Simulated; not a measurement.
# Bands by layer and vacuum level of monolayer Ta3SBr7, part 3 of 5

Aim: the bands that angle-resolved photoemission would see on monolayer Ta3SBr7, and the vacuum level.

DFT, PBEsol, plane-wave PAW, default files, scalar-relativistic (the session's first sound run).

So far, gap on the k-mesh (eV): step 3 (relaxation) 0.946.

### Step 4. Layer-resolved bands, DOS and potential

The main run: bands along the zone's path, the projected DOS and the planar potential.

File input.yaml:

```yaml
crystal:
  lattice:
    - [6.9679208163, -0.0006821, 0.0]
    - [3.4845495787, 6.0340562809, 0.0]
    - [0.0, 0.0, 18.4518914765]
  atoms:
    - { symbol: Br, position: [0.9705366404, 0.9705366404, 0.5931384074] }
    - { symbol: Br, position: [0.9705280704, 0.4605115201, 0.5931392951] }
    - { symbol: Br, position: [0.4605115201, 0.9705280704, 0.5931392951] }
    - { symbol: Br, position: [0.4671926158, 0.4671926158, 0.5755859138] }
    - { symbol: Ta, position: [0.664725601, 0.0721203722, 0.5005557964] }
    - { symbol: Ta, position: [0.0721203722, 0.664725601, 0.5005557964] }
    - { symbol: Ta, position: [0.6647278575, 0.6647278575, 0.5005560327] }
    - { symbol: Br, position: [0.2972494732, 0.2972494732, 0.4243298853] }
    - { symbol: Br, position: [0.8070879123, 0.2972493216, 0.4243314942] }
    - { symbol: Br, position: [0.2972493216, 0.8070879123, 0.4243314942] }
    - { symbol: S, position: [0.8005319415, 0.8005319415, 0.4063500384] }
kpoints:
  mp_grid: { grid: [6, 6, 1] }
scf:
  occupations: { method: fermi_dirac, width: 0.02 }
  n_extra_bands: 17
hamiltonian:
  xc: pbesol
  pseudopotentials: { kind: paw }
output:
  forces: true
  write_potential: true
  volumetric_format: []
  efg: { contact_densities: true }
  dos:
    projected: true
    de: 0.05
    e_range: [-30, 12]
    method: { smearing: { sigma: 0.12, scheme: gaussian } }
  eigenstates:
    kpoints:
      - [-0.33333333, 0.33333333, 0.0]
      - [-0.375, 0.3125, 0.0]
      - [-0.41666667, 0.29166667, 0.0]
      - [-0.45833333, 0.27083333, 0.0]
      - [0.5, 0.25, 0.0]
      - [0.45833333, 0.22916667, 0.0]
      # [... 30 more points ...]
      - [-0.375, 0.25, 0.0]
      - [-0.35416667, 0.29166667, 0.0]
    e_range: [-8.0, 6.0]
    unfold:
      supercell_matrix: [[1, 0, 0], [0, 1, 0], [0, 0, 1]]
      layers:
        axis: 3
        edges: [0.18957, 0.434743, 0.467228, 0.532262, 0.565074, 0.809919]
efield:
  axis: 3
  dipole_correction: true
```

Launch:

```console
$ dft run input.yaml --threads 4 --pin off --max-ram 8192MiB --backend cpu --events-out ev --progress --plain --runs-dir out
```

Numbers of over 12 decimals in the logs are rounded to 6 here.

The log of the run:

```text
Warning: the atoms were moved onto the symmetric positions of the space group found under crystal.symmetry.tolerance 1.0e-5 (fractional; no operation is sought that the atoms, as they stand in a round, miss by more than twice it, and no atom is moved by as much as it), and the run uses the moved positions. Before a round's move an operation carried an atom to 1.08e-4 Å from where it should land, the largest such dist [...]
[...]
Ta: output.efg is read without spin–orbit coupling, which moves field gradients at and beside such atoms by some per cent and up to a factor of two; PAW files take it under magnetization.noncollinear and magnetization.spin_orbit
[...]
Crystal: 11 atoms, lattice volume = 775.850 Å³
Basis set: ecut = 420 eV, 15163 PW (Γ), exchange–correlation on 96×96×250 points (8 copies of the dense FFT grid, shifted against one another)
Bands: 64, of which v1, the nominal top of the filled ones, is band 47 counted from 1 (46 counted from 0)
Symmetry: 6 space group operations
[...]
k-points: 7 of 36 (time reversal used)
[...]
SCF iter   1: F=—  HF=-49470.165700 eV  |F-HF|=—  |Δ(HF+E_count)|=         —  Δρ=3.66e-3  dr2=1.48e-1  ethr=1.77e-3  p=0.155 e·Å  D=3.62e-2 V/Å  ΔV_dip=-0.67 eV  dr2_dipole=8.19e-3  V_vac-E_F(+/−)=4.38/5.05 eV  ⟨swp⟩=8.6  Hψ=2263  notcnv=0  defer=18
[...]
SCF iter   8: F=-49470.141406 eV  HF=-49470.141406 eV  |F-HF|=3.63e-8  |Δ(HF+E_count)|=   7.81e-7  Δρ=2.10e-6  dr2=5.08e-8  ethr=1.06e-10  p=0.213 e·Å  D=4.97e-2 V/Å  ΔV_dip=-0.92 eV  dr2_dipole=1.66e-9  V_vac-E_F(+/−)=4.17/5.09 eV  ⟨swp⟩=25.9  Hψ=4620  notcnv=0
SCF 1 converged in 8 iterations: F = -49470.141406 eV  dr2 = 5.08e-8
[...]
NSCF: frozen V_eff on 38 k-points
efield: sawtooth ramp at fractional position 0.9497 (kept from the solve that this one continues, or follows in the run), width 0.1000; the density the first Hamiltonian is built on has a dipole p = 0.213 e·Å; the dipole correction subtracts the counter field D = 4.97e-2 V/Å, which shifts the + side's vacuum level by -0.92 eV against the − side's; the planar-averaged density in the ramp window peaks in size at 2.4e-6 e/Å³
WARN: The output density's exchange-correlation potential varies sharply where the density is thin. Do not read a vacuum level from v_tot or v_xc, or from such a field of the output density. On a cell that repeats whose density bears no net charge and no dipole along the vacuum's axis use v_es (v_loc + v_h of the components); under efield.dipole_correction with no amplitude use v_es + v_field, which holds any externa [...]
SCF converged after 8 iterations
Free energy (F): -49470.141406 eV
[...]
Internal energy: -49470.141406 eV  (E = F + TS)
E sigma→0 (E₀):  -49470.141406 eV
Fermi energy:    -0.208686 eV
Dipole field:    D = 0.049692 V/Å  (p = 0.213061 e·Å, saw-weighted, corrected)
Work function:   Φ+ = 4.1735 eV   Φ− = 5.0904 eV
[...]
--- Forces (eV/Å), atoms counted from 1 ---
  atom   1  Br    -0.00810304    -0.00467724     0.03710939
  atom   2  Br     0.00000091     0.00935606     0.03710939
  atom   3  Br     0.00810213    -0.00467882     0.03710939
  atom   4  Br    -0.00000000    -0.00000000     0.03867937
  atom   5  Ta    -0.00000150    -0.01539423     0.00652266
  atom   6  Ta    -0.01333104     0.00769842     0.00652266
  atom   7  Ta     0.01333255     0.00769581     0.00652266
  atom   8  Br     0.00234735     0.00135494    -0.04502107
  atom   9  Br    -0.00234708     0.00135540    -0.04502107
  atom  10  Br    -0.00000026    -0.00271033    -0.04502107
  atom  11  S     -0.00000000     0.00000000    -0.03460200
  max |Σ_I F_I| component: 8.97e-5 eV/Å
--- PAW observables at the nuclei: V_zz in 10²¹ V/m², potentials from the cell's mean, atoms counted from 1 ---
  atom   1  Br V_zz =   -15.479216   η = 0.6291   by run symmetry: allowed
            electrostatic potential = -4899.439143 V   contact ρ = 292715.244761 e/Å³
  atom   2  Br V_zz =   -15.479216   η = 0.6291   by run symmetry: allowed
            electrostatic potential = -4899.439143 V   contact ρ = 292715.244759 e/Å³
  atom   3  Br V_zz =   -15.479216   η = 0.6291   by run symmetry: allowed
            electrostatic potential = -4899.439143 V   contact ρ = 292715.244761 e/Å³
  atom   4  Br V_zz =    -8.433144   η = 0.0000   by run symmetry: allowed
            electrostatic potential = -4899.551930 V   contact ρ = 292712.846596 e/Å³
  atom   5  Ta V_zz =   -21.096951   η = 0.0042   by run symmetry: allowed
            electrostatic potential = -14476.353482 V   contact ρ = 8144122.536024 e/Å³
  atom   6  Ta V_zz =   -21.096951   η = 0.0042   by run symmetry: allowed
            electrostatic potential = -14476.353482 V   contact ρ = 8144122.536051 e/Å³
  atom   7  Ta V_zz =   -21.096951   η = 0.0042   by run symmetry: allowed
            electrostatic potential = -14476.353482 V   contact ρ = 8144122.536051 e/Å³
  atom   8  Br V_zz =   +18.620068   η = 0.9367   by run symmetry: allowed
            electrostatic potential = -4900.103982 V   contact ρ = 292714.732817 e/Å³
  atom   9  Br V_zz =   +18.620068   η = 0.9367   by run symmetry: allowed
            electrostatic potential = -4900.103982 V   contact ρ = 292714.732817 e/Å³
  atom  10  Br V_zz =   +18.620068   η = 0.9367   by run symmetry: allowed
            electrostatic potential = -4900.103982 V   contact ρ = 292714.732816 e/Å³
  atom  11  S  V_zz =    -1.621544   η = 0.0000   by run symmetry: allowed
            electrostatic potential = -1625.574977 V   contact ρ = 19701.742186 e/Å³
--- Band table (eV; the first three rows and the last of 7) ---
  k-point 0: bands = [... 43 lower, -2.0974, -1.3477, -0.8270, -0.8270, 0.3351, 1.3200, 1.3200, 2.1726, ... 13 higher]
  k-point 1: bands = [... 43 lower, -2.1563, -1.3473, -0.8029, -0.7822, 0.3349, 1.3234, 1.3401, 2.1729, ... 13 higher]
  k-point 2: bands = [... 43 lower, -2.2693, -1.3334, -0.7869, -0.6967, 0.2728, 1.3714, 1.3771, 1.9466, ... 13 higher]
  k-point 6: bands = [... 43 lower, -2.6754, -1.1859, -0.8142, -0.6722, 0.3081, 1.1649, 1.5997, 1.9509, ... 13 higher]
```

The job ended after 70 s (4 threads of Arm Neoverse V2, shared host; peak memory 2.3 GiB).

This step gave:

- free energy: -49470.1414 eV
- Fermi energy: -0.2087 eV
- symmetry operations: 6
- gap on the k-mesh: 0.8730 eV
- zero of energy: valence-band maximum
- share of occupied states in no projected shell: 0.0078 of the occupied states in the window
- ionisation potential, upper face: 4.622 eV
- upper vacuum level less the lowest empty level (Kohn–Sham affinity): 3.749 eV
- ionisation potential, lower face: 5.538 eV

A(k,E), total over k along the path and E. Zero: valence-band maximum.

Ten even steps from '0' (0.29 eV⁻¹) to '9' (7.27 eV⁻¹), each cell a mean:
```
111222345555445554332333222111
333344455556665555543333333333
666666677899999887666655556666
444445555555555555555555554444
444443332222222223333333344444
333333333333333333333333333333
111111111111111111111111111111
111111111111111111111111111111
111111111100000111111111111111
333333333333333333333333333333
111111222222222222222222111111
000011112233333222111111110000
333333344433333444333332333333
777777777777777777777777777777
777788888888888888888888877777
777777777766666777777777777777
777666655444444445566666667778
777776555555555555566788888777
777666655555555555666666667777
344444443322222333444444444443
000011223344444433211100000000
000000000000000000000000000000
```
Columns: k along the path (Å⁻¹) from 0 to 1.42; rows upwards: E (eV) from -7.25 to 5.16.

A(k,E), top over k along the path and E. Zero: valence-band maximum.

Values in eV⁻¹, 12 rows by 16 columns, each cell a mean:
```
0.53 0.67 0.75 0.85 1.02 0.97 0.93 0.94 1.01 0.97 0.82 0.79 0.80 0.74 0.61 0.52
0.71 0.74 0.80 0.91 1.09 1.31 1.40 1.37 1.23 1.00 0.88 0.81 0.79 0.77 0.73 0.71
0.59 0.58 0.54 0.50 0.46 0.41 0.40 0.40 0.43 0.47 0.49 0.51 0.51 0.53 0.57 0.59
0.22 0.22 0.22 0.23 0.24 0.24 0.24 0.24 0.24 0.23 0.22 0.21 0.21 0.21 0.21 0.22
0.21 0.22 0.22 0.21 0.20 0.20 0.20 0.20 0.20 0.20 0.22 0.23 0.23 0.23 0.22 0.21
0.21 0.22 0.23 0.24 0.27 0.30 0.31 0.31 0.28 0.26 0.24 0.23 0.22 0.22 0.22 0.21
0.30 0.31 0.35 0.39 0.45 0.51 0.54 0.53 0.48 0.42 0.37 0.33 0.32 0.32 0.31 0.30
1.44 1.44 1.47 1.53 1.61 1.68 1.72 1.71 1.65 1.59 1.51 1.47 1.47 1.47 1.45 1.44
1.53 1.60 1.72 1.79 1.79 1.68 1.59 1.62 1.73 1.80 1.75 1.59 1.47 1.49 1.52 1.52
2.13 2.04 1.80 1.51 1.32 1.28 1.28 1.28 1.29 1.39 1.67 2.04 2.23 2.20 2.13 2.13
1.61 1.58 1.57 1.52 1.32 1.12 1.02 1.05 1.19 1.41 1.52 1.49 1.46 1.50 1.58 1.62
0.16 0.18 0.25 0.38 0.60 0.80 0.89 0.86 0.73 0.50 0.32 0.23 0.20 0.19 0.18 0.16
```
Columns: k along the path (Å⁻¹) from 0 to 1.42; rows upwards: E (eV) from -7.25 to 5.16.

A(k,E), middle over k along the path and E. Zero: valence-band maximum.

Ten even steps from '0' (0.05 eV⁻¹) to '9' (2.77 eV⁻¹), each cell a mean:
```
000111123333333332211111111000
333344444555555554444333334333
776777778899999887766666666667
445555666777777766666666655544
555554443322222333444444455555
444444444444444444555555555444
222221111122222111111111111222
222222222222222222222222222222
111111111111111111111222222211
555444444444444444444444444555
112222222222222222222222222211
000000000111111100000000000000
111111111111111111111111111111
222222222222222222222222222222
222333333333333333333333332222
222222333333333333333333322222
332222222211111222222222222333
333333222222222222223333333333
333333322222222222333333333333
111122111111111111112111111111
000000011111111111000000000000
000000000000000000000000000000
```
Columns: k along the path (Å⁻¹) from 0 to 1.42; rows upwards: E (eV) from -7.25 to 5.16.

A(k,E), bottom over k along the path and E. Zero: valence-band maximum.

Values in eV⁻¹, 12 rows by 16 columns, each cell a mean:
```
0.34 0.38 0.45 0.62 0.81 0.89 0.94 0.92 0.87 0.74 0.55 0.43 0.41 0.39 0.36 0.34
0.80 0.80 0.80 0.81 0.83 0.87 0.88 0.88 0.86 0.81 0.81 0.81 0.81 0.81 0.80 0.80
0.32 0.31 0.30 0.29 0.28 0.28 0.28 0.28 0.28 0.28 0.28 0.28 0.28 0.29 0.31 0.32
0.16 0.17 0.18 0.19 0.20 0.20 0.20 0.20 0.20 0.20 0.19 0.18 0.17 0.17 0.16 0.16
0.21 0.21 0.22 0.21 0.21 0.20 0.20 0.20 0.21 0.21 0.22 0.22 0.22 0.22 0.21 0.21
0.40 0.40 0.40 0.41 0.43 0.46 0.48 0.48 0.45 0.42 0.40 0.39 0.38 0.39 0.40 0.40
0.56 0.60 0.68 0.81 0.97 1.04 1.06 1.05 1.02 0.91 0.74 0.68 0.67 0.65 0.60 0.56
1.92 1.88 1.87 1.83 1.76 1.77 1.79 1.78 1.76 1.79 1.83 1.75 1.72 1.77 1.85 1.92
1.74 1.72 1.65 1.53 1.40 1.27 1.20 1.22 1.32 1.45 1.61 1.79 1.86 1.83 1.77 1.75
1.12 1.12 1.05 0.97 0.91 0.90 0.90 0.90 0.91 0.94 1.02 1.09 1.10 1.10 1.11 1.12
0.52 0.53 0.58 0.63 0.63 0.60 0.59 0.59 0.61 0.63 0.60 0.54 0.51 0.52 0.53 0.53
0.07 0.08 0.10 0.14 0.21 0.27 0.30 0.29 0.25 0.18 0.12 0.09 0.08 0.08 0.08 0.07
```
Columns: k along the path (Å⁻¹) from 0 to 1.42; rows upwards: E (eV) from -7.25 to 5.16.

Peaks of A(k,E) at the labelled points: for each region the eleven nearest the zero at most, each over 6 % of that point's highest, and the highest may be left out; weight and spread sum the levels within three half widths or 0.3 eV, so near peaks share levels. Peaks of the spectral function, the first 40 of 131 rows:

| point | weight on | E (eV) | A (1/eV) | weight near the peak | rms spread of levels (eV) |
| --- | --- | --- | --- | --- | --- |
| K | total | -4.19 | 6.185 | 7 | 0.314 |
| K | total | -3.61 | 5.595 | 6 | 0.307 |
| K | total | -2.77 | 6.439 | 7 | 0.292 |
| K | total | -0.49 | 2.482 | 3 | 0.217 |
| K | total | -0.09 | 3.381 | 3 | 0.217 |
| K | total | 0.97 | 2.046 | 1 | 0 |
| K | total | 1.85 | 2.392 | 2 | 0.217 |
| K | total | 2.29 | 2.919 | 4 | 0.366 |
| K | total | 2.79 | 4.273 | 4 | 0.251 |
| K | total | 3.79 | 5.137 | 6 | 0.283 |
| K | total | 4.19 | 4.411 | 4 | 0.2 |
| K | top | -5.31 | 2.65 | 3.04 | 0.312 |
| K | top | -4.63 | 2.387 | 2.473 | 0.29 |
| K | top | -3.45 | 1.655 | 1.542 | 0.306 |
| K | top | -2.51 | 1.936 | 1.756 | 0.235 |
| K | top | -0.51 | 0.251 | 0.228 | 0.221 |
| K | top | -0.11 | 0.292 | 0.228 | 0.221 |
| K | top | 0.97 | 0.393 | 0.203 | 0 |
| K | top | 2.73 | 0.822 | 0.712 | 0.216 |
| K | top | 3.79 | 0.96 | 0.987 | 0.271 |
| K | top | 4.21 | 0.826 | 0.756 | 0.214 |
| K | middle | -4.63 | 1.244 | 1.308 | 0.303 |
| K | middle | -3.61 | 0.819 | 0.879 | 0.323 |
| K | middle | -3.21 | 0.801 | 1.085 | 0.354 |
| K | middle | -2.83 | 0.924 | 0.932 | 0.293 |
| K | middle | -0.09 | 1.835 | 1.568 | 0.203 |
| K | middle | 0.97 | 0.904 | 0.439 | 0 |
| K | middle | 1.83 | 1.363 | 1.186 | 0.217 |
| K | middle | 2.27 | 1.488 | 2.066 | 0.373 |
| K | middle | 2.77 | 1.89 | 1.875 | 0.261 |
| K | middle | 3.83 | 2.187 | 2.443 | 0.273 |
| K | middle | 4.19 | 1.708 | 1.683 | 0.193 |
| K | bottom | -5.27 | 0.869 | 0.92 | 0.325 |
| K | bottom | -4.07 | 1.876 | 2.359 | 0.33 |
| K | bottom | -3.69 | 1.913 | 2.32 | 0.333 |
| K | bottom | -2.73 | 2.353 | 2.538 | 0.295 |
| K | bottom | -0.51 | 0.556 | 0.506 | 0.227 |
| K | bottom | -0.13 | 0.491 | 0.506 | 0.227 |
| K | bottom | 0.97 | 0.254 | 0.116 | 0 |
| K | bottom | 2.27 | 0.311 | 0.29 | 0.337 |

The DOS has structure finer than the step of the table below, so its rows give means over 1 eV, whole bins alone (the curve runs from -18.3 to 4.87 eV). Peaks (eV: height): total -3.9: 14.3, -3.2: 18.8, -2.5: 16.9, 3.6: 15.0; Br 4p -4.6: 9.79, -3.8: 10.2, -3.2: 13.1, -2.4: 12.5; Ta 5d -0.1: 11.4, 2.0: 9.08, 2.8: 5.87, 3.6: 9.28; S 3p -3.9: 1.22, -3.2: 2.60, -2.5: 2.71, 3.8: 1.50; S 3s -12.4: 6.21.

* holds the states left over by the projection beside any projected weight of its own. Table of DOS by E, zero at the valence-band maximum; means over each step; 7 of 8 lines; values in states/eV/cell:

| E (eV) | total | Br 4p | Ta 5d | S 3p | S 3s | Ta 6s | Ta 6p* |
| --- | --- | --- | --- | --- | --- | --- | --- |
| -17 | 0.216 | 0.00150 | 0.00173 | 5.8e-5 | 9.8e-5 | 0.0441 | 5.1e-4 |
| -16 | 7.67 | 0.0699 | 0.422 | 0.00181 | 0.00150 | 0.508 | 0.0285 |
| -15 | 6.11 | 0.0395 | 0.336 | 0.00977 | 0.00615 | 0.122 | 0.0158 |
| -14 | 0 | 0 | 0 | 0 | 0 | 0 | 0 |
| -13 | 0.695 | 0.00521 | 0.0862 | 0.00535 | 0.525 | 0.0518 | 0.00865 |
| -12 | 1.31 | 0.00897 | 0.161 | 0.0101 | 0.989 | 0.0942 | 0.0162 |
| -11 | 0 | 0 | 0 | 0 | 0 | 0 | 0 |
| -10 | 0 | 0 | 0 | 0 | 0 | 0 | 0 |
| -9 | 0 | 0 | 0 | 0 | 0 | 0 | 0 |
| -8 | 0 | 0 | 0 | 0 | 0 | 0 | 0 |
| -7 | 0.104 | 0.0701 | 0.0128 | 0.00452 | 3.1e-4 | 0.0140 | 8.6e-4 |
| -6 | 5.85 | 4.03 | 0.748 | 0.171 | 0.0344 | 0.630 | 0.0578 |
| -5 | 11.6 | 8.50 | 2.03 | 0.418 | 0.0255 | 0.242 | 0.147 |
| -4 | 9.68 | 7.19 | 1.48 | 0.692 | 0.0688 | 0.0496 | 0.136 |
| -3 | 13.0 | 9.37 | 1.49 | 1.80 | 0.0561 | 0.0629 | 0.183 |
| -2 | 7.41 | 5.98 | 0.574 | 0.730 | 0.00181 | 0.0202 | 0.0787 |
| -1 | 2.10 | 0.586 | 1.20 | 0.224 | 0.0232 | 0.0148 | 0.0431 |
| 0 | 4.23 | 0.503 | 3.38 | 0.216 | 0.00302 | 0.0292 | 0.0956 |
| 1 | 2.00 | 0.486 | 1.36 | 0.0423 | 0.00440 | 0.0153 | 0.0853 |
| 2 | 4.32 | 0.599 | 3.49 | 0.0210 | 2.8e-4 | 0.0171 | 0.162 |
| 3 | 7.39 | 1.14 | 4.92 | 0.251 | 0.00220 | 0.112 | 0.697 |
| 4 | 10.4 | 1.75 | 5.83 | 0.866 | 0.0581 | 0.229 | 1.35 |

Simulated valence spectra by photon energy, shown to 13 eV, since a deeper line would dwarf them at some energies; the 100 % can be that line's tail at the edge; this run's widths, added to any smearing of the DOS itself: Gaussian 0.45 eV, Lorentzian 0.05 eV plus 0.03 an eV of depth. The intensity by binding energy, zero at the valence-band maximum; values in % of the maximum within 13 eV:

| binding energy (eV) | 21.2 eV | 150 eV | 1486.7 eV | 2150 eV | 8047.8 eV |
| --- | --- | --- | --- | --- | --- |
| -1.0 | 0.958 | 0.619 | 0.911 | 0.941 | 1.01 |
| -0.5 | 5.31 | 1.89 | 4.47 | 4.68 | 4.78 |
| 0.0 | 78.1 | 21.5 | 63.3 | 66.7 | 67.2 |
| 0.5 | 50.6 | 18.7 | 41.9 | 43.8 | 44.0 |
| 1.0 | 15.2 | 7.65 | 13.3 | 13.8 | 13.9 |
| 1.5 | 21.7 | 18.8 | 23.0 | 23.2 | 23.7 |
| 2.0 | 43.5 | 42.5 | 44.8 | 44.8 | 45.0 |
| 2.5 | 88.4 | 93.2 | 89.0 | 88.6 | 87.7 |
| 3.0 | 94.5 | 95.5 | 94.7 | 94.6 | 94.5 |
| 3.5 | 87.2 | 83.1 | 86.8 | 87.1 | 87.4 |
| 4.0 | 83.9 | 73.8 | 82.6 | 83.1 | 83.7 |
| 4.5 | 77.5 | 66.3 | 76.1 | 76.7 | 78.5 |
| 5.0 | 90.1 | 75.9 | 89.0 | 90.0 | 93.6 |
| 5.5 | 68.1 | 57.5 | 67.6 | 68.5 | 72.5 |
| 6.0 | 46.2 | 43.1 | 47.5 | 48.2 | 53.5 |
| 6.5 | 18.3 | 17.2 | 18.9 | 19.1 | 21.3 |
| 7.0 | 3.71 | 3.58 | 3.95 | 4.01 | 4.55 |
| 7.5 | 1.66 | 1.73 | 1.89 | 1.94 | 2.30 |
| 8.0 | 1.05 | 1.21 | 1.30 | 1.35 | 1.69 |
| 8.5 | 0.738 | 0.978 | 1.04 | 1.08 | 1.45 |
| 9.0 | 0.556 | 0.879 | 0.916 | 0.964 | 1.37 |
| 9.5 | 0.437 | 0.860 | 0.876 | 0.931 | 1.40 |
| 10.0 | 0.354 | 0.916 | 0.908 | 0.973 | 1.53 |
| 10.5 | 0.293 | 1.07 | 1.03 | 1.11 | 1.80 |
| 11.0 | 0.247 | 1.43 | 1.32 | 1.43 | 2.32 |
| 11.5 | - | 2.50 | 2.19 | 2.33 | 3.64 |
| 12.0 | - | 8.56 | 6.96 | 7.29 | 10.2 |
| 12.5 | - | 20.0 | 16.0 | 16.6 | 22.5 |

Maxima picked by a test of local sharpness, so broad peaks and shoulders can be missing; peaks within 0.45 eV of a curve's cut are left out. Valence peaks, by row:

| photon energy (eV) | binding energy (eV) | height (% of the maximum within 13 eV) | main shell | its share (%) |
| --- | --- | --- | --- | --- |
| 21.2 | 4.952 | 90.21 | Br 4p | 69.51 |
| 21.2 | 3.852 | 86.75 | Br 4p | 69.55 |
| 21.2 | 3.202 | 100 | Br 4p | 71.9 |
| 21.2 | 2.502 | 89.03 | Br 4p | 76.99 |
| 21.2 | 0.1022 | 87.94 | Ta 5d | 91.76 |
| 150 | 15.7 | 79.62 | Br 4s | 97.29 |
| 150 | 12.45 | 20.41 | S 3s | 86.07 |
| 150 | 4.952 | 76.1 | Br 4p | 82.56 |
| 150 | 3.152 | 100 | Br 4p | 70.63 |
| 150 | 2.502 | 93.9 | Br 4p | 71.51 |
| 150 | 0.1022 | 24.37 | Ta 5d | 53.71 |
| 1487 | 15.65 | 75.44 | Br 4s | 91.86 |
| 1487 | 12.45 | 16.28 | S 3s | 69.22 |
| 1487 | 5.002 | 89.14 | Br 4p | 72.03 |
| 1487 | 3.852 | 85.66 | Br 4p | 73.29 |
| 1487 | 3.152 | 100 | Br 4p | 75.35 |
| 1487 | 2.502 | 89.54 | Br 4p | 80.01 |
| 1487 | 0.1022 | 71.3 | Ta 5d | 88.57 |
| 2150 | 15.65 | 86.08 | Br 4s | 92.35 |
| 2150 | 12.45 | 16.94 | S 3s | 67.55 |
| 2150 | 5.002 | 90.14 | Br 4p | 70.57 |
| 2150 | 3.852 | 86.17 | Br 4p | 72.38 |
| 2150 | 3.152 | 100 | Br 4p | 74.91 |
| 2150 | 2.502 | 89.13 | Br 4p | 79.91 |
| 2150 | 0.1022 | 75.13 | Ta 5d | 89.31 |
| 8048 | 15.65 | 179.3 | Br 4s | 95.5 |
| 8048 | 12.45 | 22.9 | S 3s | 63.23 |
| 8048 | 5.002 | 93.78 | Br 4p | 66.9 |
| 8048 | 3.852 | 86.72 | Br 4p | 71.41 |
| 8048 | 3.202 | 100 | Br 4p | 74.25 |
| 8048 | 2.502 | 88.25 | Br 4p | 80.27 |
| 8048 | 0.1022 | 75.64 | Ta 5d | 88.76 |

(Part 3 of 5 ends here.)

[Logs are printed without paths, hosts, clocks, repeated set-up lines and the standing remarks that a program may print on its own settings, such as how far it seeks lower states.]

[Hosts, paths, dates, database ids (printed as entryN), source tags and the programs' standing remarks are cut or masked in the printed files.]

[Maps of the electrostatic potential energy from the program leave out the sawtooth potential of an applied field or a dipole correction, so their vacuum need not be flat; work functions include it.]
